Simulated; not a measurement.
Records of electronic-structure calculations.

```
! title: CoSb2O6 (P4_2/mnm): relaxing the cell for a phonon run
! method: DFT PBEsol, scalar-relativistic, plane waves, PAW; PAW set soft_1
! program: unnamed code
! settings of one run: cutoff 420 eV, 8×8×4 k-mesh, Gaussian occupations, smearing width 0.15 eV, collinear spin, PAW set soft 1, starting moments on Co, summing to 5.46 μB
! cost: 6 runs, 42 s in all on 1 × NVIDIA GB200 with 16 threads of Arm Neoverse V2, shared host (the runs of this entry)
! notes: In doubt: warnings of the run leave room for a lower electronic state (in some of the runs), so energies may not be the lowest and differences between runs may mislead. The run is spin-polarised, with a total moment of 6.16 μB a cell (absolute 6.27). The magnetic state is the one that the run reached from its starting moments; a lower one was not ruled out. Spin-orbit coupling is left out, which can matter for the heavy elements here. The PAW files were made for PBE and serve the other functionals too.
! space group after relaxation (within 0.01 Å): P4_2/mnm
! lattice constant a: 4.661 Å
! lattice constant b: 4.661 Å
! lattice constant c: 9.378 Å
! volume per atom: 11.3 Å³
CELL_PARAMETERS angstrom
4.66115 0.00000 0.00000
0.00000 4.66115 0.00000
0.00000 0.00000 9.37760
ATOMIC_POSITIONS crystal
Co 0.00000 0.00000 0.00000
Co 0.50000 0.50000 0.50000
Sb 0.00000 0.00000 0.33257
Sb 0.50000 0.50000 0.83257
Sb 0.50000 0.50000 0.16743
Sb 0.00000 0.00000 0.66743
O 0.30481 0.30481 0.33123
O 0.19519 0.80481 0.83123
O 0.69519 0.69519 0.33123
O 0.80481 0.19519 0.83123
O 0.80481 0.19519 0.16877
O 0.69519 0.69519 0.66877
O 0.19519 0.80481 0.16877
O 0.30481 0.30481 0.66877
O 0.30508 0.30508 0.00000
O 0.19492 0.80508 0.50000
O 0.69492 0.69492 0.00000
O 0.80508 0.19492 0.50000
```

[Logs are printed without paths, hosts, clocks, repeated set-up lines and the standing remarks that a program may print on its own settings, such as how far it seeks lower states.]

[Hosts, paths, dates, database ids (printed as entryN), source tags and the programs' standing remarks are cut or masked in the printed files.]
